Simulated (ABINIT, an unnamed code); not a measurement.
# PbBrCl (P4/nmm): one start, several treatments of the self-energy

Aim: compare treatments of exchange, screening and correlation for the gap of PbBrCl (P4/nmm).

Method: LDA and many-body steps on it, plane waves, in ABINIT 10.8.3.

## Step 1: Set-up

It takes space group P4/nmm (No. 129, tetragonal). The conventional cell has a = 4.703 Å, b = 4.703 Å, c = 7.902 Å, α = 90.00°, β = 90.00°, γ = 90.00°. Nearest to Pb lie 4 Cl at 2.99 Å and 5 Br at 3.18 to 3.48 Å. Nearest to Br lie 5 Pb at 3.18 to 3.48 Å. Cl has 4 Pb at 2.99 Å nearest. Farther neighbours and most contacts between anions are not listed.

The cell and positions are those that the Materials Project relaxed with its own functionals (PBE, PBE+U or r2SCAN), kept fixed. Spin-orbit coupling is left out unless a step names it.

## Step 2: Empty states on the mesh, 2×2×1 mesh, 362 bands

This step: ABINIT 10.8.3; DFT, LDA, plane waves, norm-conserving pseudopotentials.

The sums over transitions need many empty states on a uniform mesh; this step solves for them.

run.abi

```
acell 3*1.0 Angstrom
rprim 
  4.703055000000 0.000000000000 0.000000000000
  0.000000000000 4.703055000000 0.000000000000
  0.000000000000 0.000000000000 7.902407000000
ntypat 3
znucl 82 35 17
natom 6
typat 1 1 2 2 3 3
xred 
  0.500000000000 0.000000000000 0.766938000000
  0.000000000000 0.500000000000 0.233062000000
  0.000000000000 0.500000000000 0.635174000000
  0.500000000000 0.000000000000 0.364826000000
  0.000000000000 0.000000000000 0.000000000000
  0.500000000000 0.500000000000 0.000000000000
pp_dirpath "pseudos"
pseudos "Pb.upf, Br.upf, Cl.upf"
ecut 34
ngkpt 2 2 1
nshiftk 1
shiftk 0 0 0
kptopt 1
chksymbreak 0
iscf -2
irdden 1
istwfk *1
nband 362
nbdbuf 32
tolwfr 1e-09
nstep 60
prtvol 0
indata_prefix "in"
outdata_prefix "out"
tmpdata_prefix "tmp"
```

The run is started by

```sh
OMP_NUM_THREADS=1 mpirun -n 4 abinit run.abi > log
```

Numbers of over 12 decimals in the logs are rounded to 6 here.

The program printed:

```text
.Version 10.8.3 of ABINIT. v10.8.2 released Aug 2026.

 Symmetries : space group P4/n m m (#129); Bravais tP (primitive tetrag.)
[... echo of the input left out ...]
== DATASET  1 ==================================================================
-   mpi_nproc: 4, omp_nthreads: 1 (-1 if OMP is not activated)
-    --> not optimal distribution: autoparal keyword recommended in input file <--

--- !DatasetInfo
iteration_state: {dtset: 1, }
dimensions: {natom: 6, nkpt: 3, mband: 362, nsppol: 1, nspinor: 1, nspden: 1, mpw: 11227, }
cutoff_energies: {ecut:  34.0, pawecutdg:  -1.0, }
[...]
2.89239    2.89239    2.91697    2.92023    2.92552    2.95221    2.98024    2.98690
   2.98703    2.99797    3.00947    3.01268    3.01588    3.02378    3.03072    3.03580
   3.03795    3.03925
 prteigrs : prtvol=0 or 1, do not print more k-points.

== END DATASET(S) ==============================================================
================================================================================

 -outvars: echo values of variables after computation  --------
            nband         362
             nkpt           3
          spgroup         129
 [... the other variables as echoed above ...]

 Calculation completed.
```

It took 8.7 min on 4 MPI ranks of Intel Xeon Platinum 8259CL at 2.50GHz (Skylake/Cascade Lake), shared host; peak memory 0.59 GiB; 35 min of CPU time.

Numbers from this step:

```
gap                                                           : 3.637 eV
k of the valence top                                          : 0.5, 0.5, 0
k of the conduction bottom                                    : 0.5, 0, 0
least direct gap                                              : 3.748 eV
k points computed                                             : 3
lowest point of the top converged band, above the valence top : 72.9450 eV
```

On this mesh the gap is 3.637 eV.

The density comes from a self-consistent run that is not shown.

## Step 3: Screening, 2×2×1 mesh, 161 bands, screening to 114.3 eV

The RPA dielectric matrix is built and inverted for each q.

This step: RPA screening on LDA, plane waves, norm-conserving pseudopotentials.

run.abi: that of step 2 with these lines changed.

```diff
@@ -24,10 +24,11 @@
 chksymbreak 0
-iscf -2
-irdden 1
 istwfk *1
-nband 362
-nbdbuf 32
-tolwfr 1e-09
-nstep 60
-prtvol 0
+occopt 1
+irdwfk 1
+optdriver 3
+nband 161
+ecuteps 4.2
+inclvkb 2
+awtr 1
+symchi 1
 indata_prefix "in"
```

The program printed:

```text
.Version 10.8.3 of ABINIT. v10.8.2 released Aug 2026.

 Symmetries : space group P4/n m m (#129); Bravais tP (primitive tetrag.)
[... echo of the input left out ...]
== DATASET  1 ==================================================================
-   mpi_nproc: 4, omp_nthreads: 1 (-1 if OMP is not activated)

--- !DatasetInfo
iteration_state: {dtset: 1, }
dimensions: {natom: 6, nkpt: 3, mband: 161, nsppol: 1, nspinor: 1, nspden: 1, mpw: 11227, }
cutoff_energies: {ecut:  34.0, pawecutdg:  -1.0, }
electrons: {nelect:   9.20000000E+01, charge:   0.00000000E+00, occopt:   1.00000000E+00, tsmear:   1.00000000E-02, }

 SCREENING: Calculation of the susceptibility and dielectric matrices

 Based on a program developped by R.W. Godby, V. Olevano, G. Onida, and L. Reining.
 Incorporated in ABINIT by V. Olevano, G.-M. Rignanese, and M. Torrent.
.Using double precision arithmetic ; gwpc =  8

[... cell and pseudopotentials left out ...]
--------------------------------------------------------------------------------

 ==== K-mesh for the wavefunctions ====
 Number of points in the irreducible wedge :     3
[... list of points left out ...]
 Together with 16 symmetry operations and time-reversal symmetry
 yields     4 points in the full Brillouin Zone.

 ==== Q-mesh for the screening function ====
 Number of points in the irreducible wedge :     3
[... list of points left out ...]
 Together with 16 symmetry operations and time-reversal symmetry
 yields     4 points in the full Brillouin Zone.

 setmesh: FFT mesh size selected  =    32x   32x   54
          total number of points  =        55296

 vcoul_init : cutoff-mode = AUXILIARY_FUNCTION
 q-points for optical limit:   1
     1)      0.000010    0.000020    0.000030

- screening: taking advantage of time-reversal symmetry
- Maximum band index for partially occupied states nbvw = 46
- Remaining bands to be divided among processors   nbcw = 115
- Number of bands treated by each node ~28

 Number of electrons calculated from density =   92.0000; Expected =   92.0000
 average of density, n =  0.077996
 r_s =    1.4519
 omega_plasma =   26.9396 [eV]

 calculating chi0 at frequencies [eV] :
  1    0.000000E+00    0.000000E+00
  2    0.000000E+00    2.693962E+01

--------------------------------------------------------------------------------
  q-point number  1        q = ( 0.000000, 0.000000, 0.000000) [r.l.u.]
--------------------------------------------------------------------------------
[... chi0 elements left out ...]
 For q-point:  0.000010 0.000020 0.000030
  dielectric constant =   5.9107
  dielectric constant without local fields =   6.8124

  Average fulfillment of the sum rule on Im[epsilon] for q-point    1 :     48.94  [%]
[... wings left out ...]
  q-point number  2        q = ( 0.500000, 0.000000, 0.000000) [r.l.u.]
--------------------------------------------------------------------------------
[... chi0 elements left out ...]
  Average fulfillment of the sum rule on Im[epsilon] for q-point    2 :     52.21  [%]

 [... 1 further q-points ...]
```

It took 1.9 min on 4 MPI ranks; peak memory 1.5 GiB.

Numbers from this step:

* ε∞ with local fields, on this mesh, along the program's q direction: 5.911
* the same without local fields: 6.812
* plasma frequency: 26.94 eV
* plane waves in the screening matrix: 469

Local fields lower ε∞ by 13 %. On a Γ-centred mesh this coarse the value itself is usually too large, while a short band sum pulls it down.

## Step 4: G0W0, Godby-Needs plasmon pole

The self-energy is evaluated for the states that the input lists, and the levels follow from it, in one-shot runs by the linearised quasiparticle equation.

This step: G0W0 on LDA, plane waves, norm-conserving pseudopotentials.

run.abi: that of step 3 with these lines changed.

```diff
@@ -27,8 +27,19 @@
 irdwfk 1
-optdriver 3
+optdriver 4
 nband 161
+gwcalctyp 0
+ecutsigx 34
+symsigma 1
+nkptgw 3
+kptgw 
+  0.5000000000 0.5000000000 0.0000000000
+  0.5000000000 0.0000000000 0.0000000000
+  0.0000000000 0.0000000000 0.0000000000
+bdgw 
+  45 48
+  45 48
+  44 49
 ecuteps 4.2
-inclvkb 2
-awtr 1
-symchi 1
+irdscr 1
+ppmodel 1
 indata_prefix "in"
```

The program printed:

```text
.Version 10.8.3 of ABINIT. v10.8.2 released Aug 2026.

 Symmetries : space group P4/n m m (#129); Bravais tP (primitive tetrag.)
[... echo of the input left out ...]
== DATASET  1 ==================================================================
-   mpi_nproc: 4, omp_nthreads: 1 (-1 if OMP is not activated)

--- !DatasetInfo
iteration_state: {dtset: 1, }
dimensions: {natom: 6, nkpt: 3, mband: 161, nsppol: 1, nspinor: 1, nspden: 1, mpw: 11227, }
cutoff_energies: {ecut:  34.0, pawecutdg:  -1.0, }
electrons: {nelect:   9.20000000E+01, charge:   0.00000000E+00, occopt:   1.00000000E+00, tsmear:   1.00000000E-02, }

 SIGMA: Calculation of the GW corrections

 Based on a program developped by R.W. Godby, V. Olevano, G. Onida, and L. Reining.
 Incorporated in ABINIT by V. Olevano, G.-M. Rignanese, and M. Torrent.
.Using double precision arithmetic ; gwpc =  8

[... cell and pseudopotentials left out ...]
--------------------------------------------------------------------------------

 ==== K-mesh for the wavefunctions ====
 Number of points in the irreducible wedge :     3
[... list of points left out ...]
 Together with 16 symmetry operations and time-reversal symmetry
 yields     4 points in the full Brillouin Zone.

 ==== Q-mesh for screening function ====
 Number of points in the irreducible wedge :     3
[... list of points left out ...]
 Together with 16 symmetry operations and time-reversal symmetry
 yields     4 points in the full Brillouin Zone.

 vcoul_init : cutoff-mode = AUXILIARY_FUNCTION
 q-points for optical limit:   1
     1)      0.000010    0.000020    0.000030
 setmesh: FFT mesh size selected  =    48x   48x   80
          total number of points  =       184320

 Number of electrons calculated from density =   92.0000; Expected =   92.0000
 average of density, n =  0.077996
 r_s =    1.4519
 omega_plasma =   26.9396 [eV]

 === KS Band Gaps ===
  >>>> For spin  1
   Minimum direct gap =   3.7480 [eV], located at k-point      :   0.5000  0.0000  0.0000
   Fundamental gap    =   3.6374 [eV], Top of valence bands at :   0.5000  0.5000  0.0000
                                       Bottom of conduction at :   0.5000  0.0000  0.0000
 SIGMA fundamental parameters:
 PLASMON POLE MODEL  1
 number of plane-waves for SigmaX                11227
 number of plane-waves for SigmaC and W            469
 number of plane-waves for wavefunctions         11227
 number of bands                                   161
 number of independent spin polarizations            1
 number of spinorial components                      1
 number of k-points in IBZ                           3
 number of q-points in IBZ                           3
 number of symmetry operations                      16
 number of k-points in BZ                            4
 number of q-points in BZ                            4
 number of frequencies for dSigma/dE                 9
 frequency step for dSigma/dE [eV]                0.25
 number of omega for Sigma on real axis              0
 max omega for Sigma on real axis  [eV]           0.00
 zcut for avoiding poles [eV]                     0.10

 EPSILON^-1 parameters (SCR file):
 dimension of the eps^-1 matrix on file            469
 dimension of the eps^-1 matrix used               469
 number of plane-waves for wavefunctions         11227
 number of bands                                   161
 number of q-points in IBZ                           3
 number of frequencies                               2
 number of real frequencies                          1
 number of imag frequencies                          1

 matrix elements of self-energy operator (all in [eV])

 Perturbative Calculation

--- !SelfEnergy_ee
iteration_state: {dtset: 1, }
kpoint     : [   0.500,    0.500,    0.000, ]
spin       : 1
KS_gap     :    4.315
QP_gap     :    6.151
Delta_QP_KS:    1.835
data: !SigmaeeData |
     Band     E0 <VxcDFT>   SigX SigC(E0)      Z dSigC/dE  Sig(E)    E-E0       E
       45   2.474 -15.003 -19.261   3.158   0.789  -0.267 -15.872  -0.869   1.605
       46   2.474 -15.003 -19.261   3.158   0.789  -0.267 -15.872  -0.869   1.605
       47   6.790 -12.424  -8.155  -3.085   0.816  -0.226 -11.458   0.966   7.756
       48   6.790 -12.424  -8.155  -3.085   0.816  -0.226 -11.458   0.966   7.756

--- !SelfEnergy_ee
iteration_state: {dtset: 1, }
kpoint     : [   0.500,    0.000,    0.000, ]
spin       : 1
KS_gap     :    3.748
QP_gap     :    5.420
Delta_QP_KS:    1.672
data: !SigmaeeData |
     Band     E0 <VxcDFT>   SigX SigC(E0)      Z dSigC/dE  Sig(E)    E-E0       E
       45   2.364 -14.808 -18.880   3.105   0.787  -0.270 -15.570  -0.761   1.602
       46   2.364 -14.808 -18.880   3.105   0.787  -0.270 -15.570  -0.761   1.602
[...]
--- !SelfEnergy_ee
iteration_state: {dtset: 1, }
kpoint     : [   0.000,    0.000,    0.000, ]
spin       : 1
KS_gap     :    4.347
QP_gap     :    6.139
Delta_QP_KS:    1.791
data: !SigmaeeData |
     Band     E0 <VxcDFT>   SigX SigC(E0)      Z dSigC/dE  Sig(E)    E-E0       E
[...]
47   6.410 -11.912  -7.579  -3.164   0.819  -0.221 -10.955   0.957   7.368
       48   6.504 -12.003  -7.677  -3.063   0.816  -0.225 -10.973   1.031   7.535
       49   6.504 -12.003  -7.677  -3.063   0.816  -0.225 -10.973   1.031   7.535

 New Fermi energy :        1.599215E-01 Ha ,    4.351685E+00 eV

 === QP Band Gaps ===
  >>>> For spin  1
   Minimum direct gap =   5.4196 [eV], located at k-point      :   0.5000  0.0000  0.0000
   Fundamental gap    =   5.4166 [eV], Top of valence bands at :   0.5000  0.5000  0.0000
                                       Bottom of conduction at :   0.5000  0.0000  0.0000

== END DATASET(S) ==============================================================
================================================================================

 -outvars: echo values of variables after computation  --------
           etotal      0.0000000000E+00
            nband         161
             nkpt           3
          spgroup         129
 [... the other variables as echoed above ...]

 Calculation completed.
```

Elapsed: 44 s, on 4 MPI ranks; peak memory 1.3 GiB; 2.9 min of CPU time.

This step gave:

| Item | Value |
| --- | --- |
| G0W0 gap on the points computed | 5.417 eV |
| starting gap on the mesh | 3.637 eV |
| k of the valence top | 0.5, 0.5, 0 |
| k of the conduction bottom | 0.5, 0, 0 |
| Z at the valence top | 0.789 |
| Z at the conduction bottom | 0.816 |
| least direct G0W0 gap on the computed points | 5.42 eV |

The gap on the mesh goes from 3.64 eV to 5.42 eV, a correction of +1.78 eV.

## Step 5: G0W0, Engel-Farid plasmon pole

run.abi: that of step 4 with these lines changed.

```diff
@@ -43,3 +43,3 @@
 irdscr 1
-ppmodel 1
+ppmodel 4
 indata_prefix "in"
```

The program printed:

```text
.Version 10.8.3 of ABINIT. v10.8.2 released Aug 2026.

 Symmetries : space group P4/n m m (#129); Bravais tP (primitive tetrag.)
[... echo of the input left out ...]
== DATASET  1 ==================================================================
-   mpi_nproc: 4, omp_nthreads: 1 (-1 if OMP is not activated)

--- !DatasetInfo
iteration_state: {dtset: 1, }
dimensions: {natom: 6, nkpt: 3, mband: 161, nsppol: 1, nspinor: 1, nspden: 1, mpw: 11227, }
cutoff_energies: {ecut:  34.0, pawecutdg:  -1.0, }
electrons: {nelect:   9.20000000E+01, charge:   0.00000000E+00, occopt:   1.00000000E+00, tsmear:   1.00000000E-02, }

 SIGMA: Calculation of the GW corrections

 Based on a program developped by R.W. Godby, V. Olevano, G. Onida, and L. Reining.
 Incorporated in ABINIT by V. Olevano, G.-M. Rignanese, and M. Torrent.
.Using double precision arithmetic ; gwpc =  8

[... cell and pseudopotentials left out ...]
--------------------------------------------------------------------------------

 ==== K-mesh for the wavefunctions ====
 Number of points in the irreducible wedge :     3
[... list of points left out ...]
 Together with 16 symmetry operations and time-reversal symmetry
 yields     4 points in the full Brillouin Zone.

 ==== Q-mesh for screening function ====
 Number of points in the irreducible wedge :     3
[... list of points left out ...]
 Together with 16 symmetry operations and time-reversal symmetry
 yields     4 points in the full Brillouin Zone.

 vcoul_init : cutoff-mode = AUXILIARY_FUNCTION
 q-points for optical limit:   1
     1)      0.000010    0.000020    0.000030
 setmesh: FFT mesh size selected  =    48x   48x   80
          total number of points  =       184320

 Number of electrons calculated from density =   92.0000; Expected =   92.0000
[...]
Perturbative Calculation

--- !SelfEnergy_ee
iteration_state: {dtset: 1, }
kpoint     : [   0.500,    0.500,    0.000, ]
spin       : 1
KS_gap     :    4.315
QP_gap     :    6.154
Delta_QP_KS:    1.838
data: !SigmaeeData |
     Band     E0 <VxcDFT>   SigX SigC(E0)      Z dSigC/dE  Sig(E)    E-E0       E
       45   2.474 -15.003 -19.261   3.098   0.790  -0.266 -15.919  -0.916   1.558
       46   2.474 -15.003 -19.261   3.098   0.790  -0.266 -15.919  -0.916   1.558
       47   6.790 -12.424  -8.155  -3.147   0.821  -0.218 -11.503   0.922   7.711
[...]
--- !SelfEnergy_ee
iteration_state: {dtset: 1, }
kpoint     : [   0.500,    0.000,    0.000, ]
spin       : 1
KS_gap     :    3.748
QP_gap     :    5.424
Delta_QP_KS:    1.676
data: !SigmaeeData |
     Band     E0 <VxcDFT>   SigX SigC(E0)      Z dSigC/dE  Sig(E)    E-E0       E
[...]
--- !SelfEnergy_ee
iteration_state: {dtset: 1, }
kpoint     : [   0.000,    0.000,    0.000, ]
spin       : 1
KS_gap     :    4.347
QP_gap     :    6.128
Delta_QP_KS:    1.781
data: !SigmaeeData |
     Band     E0 <VxcDFT>   SigX SigC(E0)      Z dSigC/dE  Sig(E)    E-E0       E
[...]
48   6.504 -12.003  -7.677  -3.130   0.821  -0.218 -11.021   0.982   7.486
       49   6.504 -12.003  -7.677  -3.130   0.821  -0.218 -11.021   0.982   7.486

 New Fermi energy :        1.599215E-01 Ha ,    4.351685E+00 eV

 === QP Band Gaps ===
  >>>> For spin  1
   Minimum direct gap =   5.4236 [eV], located at k-point      :   0.5000  0.0000  0.0000
   Fundamental gap    =   5.4024 [eV], Top of valence bands at :   0.5000  0.5000  0.0000
                                       Bottom of conduction at :   0.5000  0.0000  0.0000

== END DATASET(S) ==============================================================
================================================================================

 -outvars: echo values of variables after computation  --------
           etotal      0.0000000000E+00
            nband         161
             nkpt           3
          spgroup         129
 [... the other variables as echoed above ...]

 Calculation completed.
```

The job ended after 31 s (4 MPI ranks; peak memory 1.2 GiB).

This step gave:

```yaml
g0w0_gap_on_the_points_computed: 5.402 eV
starting_gap_on_the_mesh: 3.637 eV
k_of_the_valence_top: 0.5, 0.5, 0
k_of_the_conduction_bottom: 0.5, 0, 0
z_at_the_valence_top: 0.79
z_at_the_conduction_bottom: 0.822
least_direct_g0w0_gap_on_the_computed_points: 5.423 eV
```

Against G0W0 in ABINIT (2×2×1 mesh, 161 bands, screening to 114.3 eV, Godby-Needs plasmon pole), the gap moves by −0.015 eV.

## Step 6: G0W0, Hybertsen-Louie plasmon pole

run.abi: that of step 5 with these lines changed.

```diff
@@ -43,3 +43,3 @@
 irdscr 1
-ppmodel 4
+ppmodel 2
 indata_prefix "in"
```

The program printed:

```text
.Version 10.8.3 of ABINIT. v10.8.2 released Aug 2026.

 Symmetries : space group P4/n m m (#129); Bravais tP (primitive tetrag.)
[... echo of the input left out ...]
== DATASET  1 ==================================================================
-   mpi_nproc: 4, omp_nthreads: 1 (-1 if OMP is not activated)

--- !DatasetInfo
iteration_state: {dtset: 1, }
dimensions: {natom: 6, nkpt: 3, mband: 161, nsppol: 1, nspinor: 1, nspden: 1, mpw: 11227, }
cutoff_energies: {ecut:  34.0, pawecutdg:  -1.0, }
[...]
Minimum direct gap =   5.5424 [eV], located at k-point      :   0.5000  0.0000  0.0000
   Fundamental gap    =   5.5040 [eV], Top of valence bands at :   0.5000  0.5000  0.0000
                                       Bottom of conduction at :   0.5000  0.0000  0.0000

== END DATASET(S) ==============================================================
================================================================================

 -outvars: echo values of variables after computation  --------
           etotal      0.0000000000E+00
            nband         161
             nkpt           3
          spgroup         129
 [... the other variables as echoed above ...]

 Calculation completed.
```

It took 44 s on 4 MPI ranks; peak memory 1.3 GiB; 2.9 min of CPU time.

This step gave:

```yaml
g0w0_gap_on_the_points_computed: 5.504 eV
starting_gap_on_the_mesh: 3.637 eV
k_of_the_valence_top: 0.5, 0.5, 0
k_of_the_conduction_bottom: 0.5, 0, 0
least_direct_g0w0_gap_on_the_computed_points: 5.542 eV
```

Against G0W0 in ABINIT (2×2×1 mesh, 161 bands, screening to 114.3 eV, Godby-Needs plasmon pole), the gap moves by +0.087 eV.

(Continued in part 2 of 2.)

[Paths, hosts, dates, memory and timing lines, banners, echoed tables and standing remarks are left out of the program output.]

[Logs are printed without paths, hosts, clocks, repeated set-up lines and the standing remarks that a program may print on its own settings, such as how far it seeks lower states.]

[Runs of the session that timed out or met a known fault of the program may be left out.]

[Hosts, paths, dates, database ids (printed as entryN), source tags and the programs' standing remarks are cut or masked in the printed files.]

[G0W0 gaps are taken among the corrected bands and points alone; a level outside them can change the order at an edge.]

[Where the unnamed code stands beside ABINIT at settings called matched, ABINIT's density can come from a denser mesh and the files from another edition; pairs whose starting gaps differed by over 0.03 eV were left out, so agreement reads better than it is.]
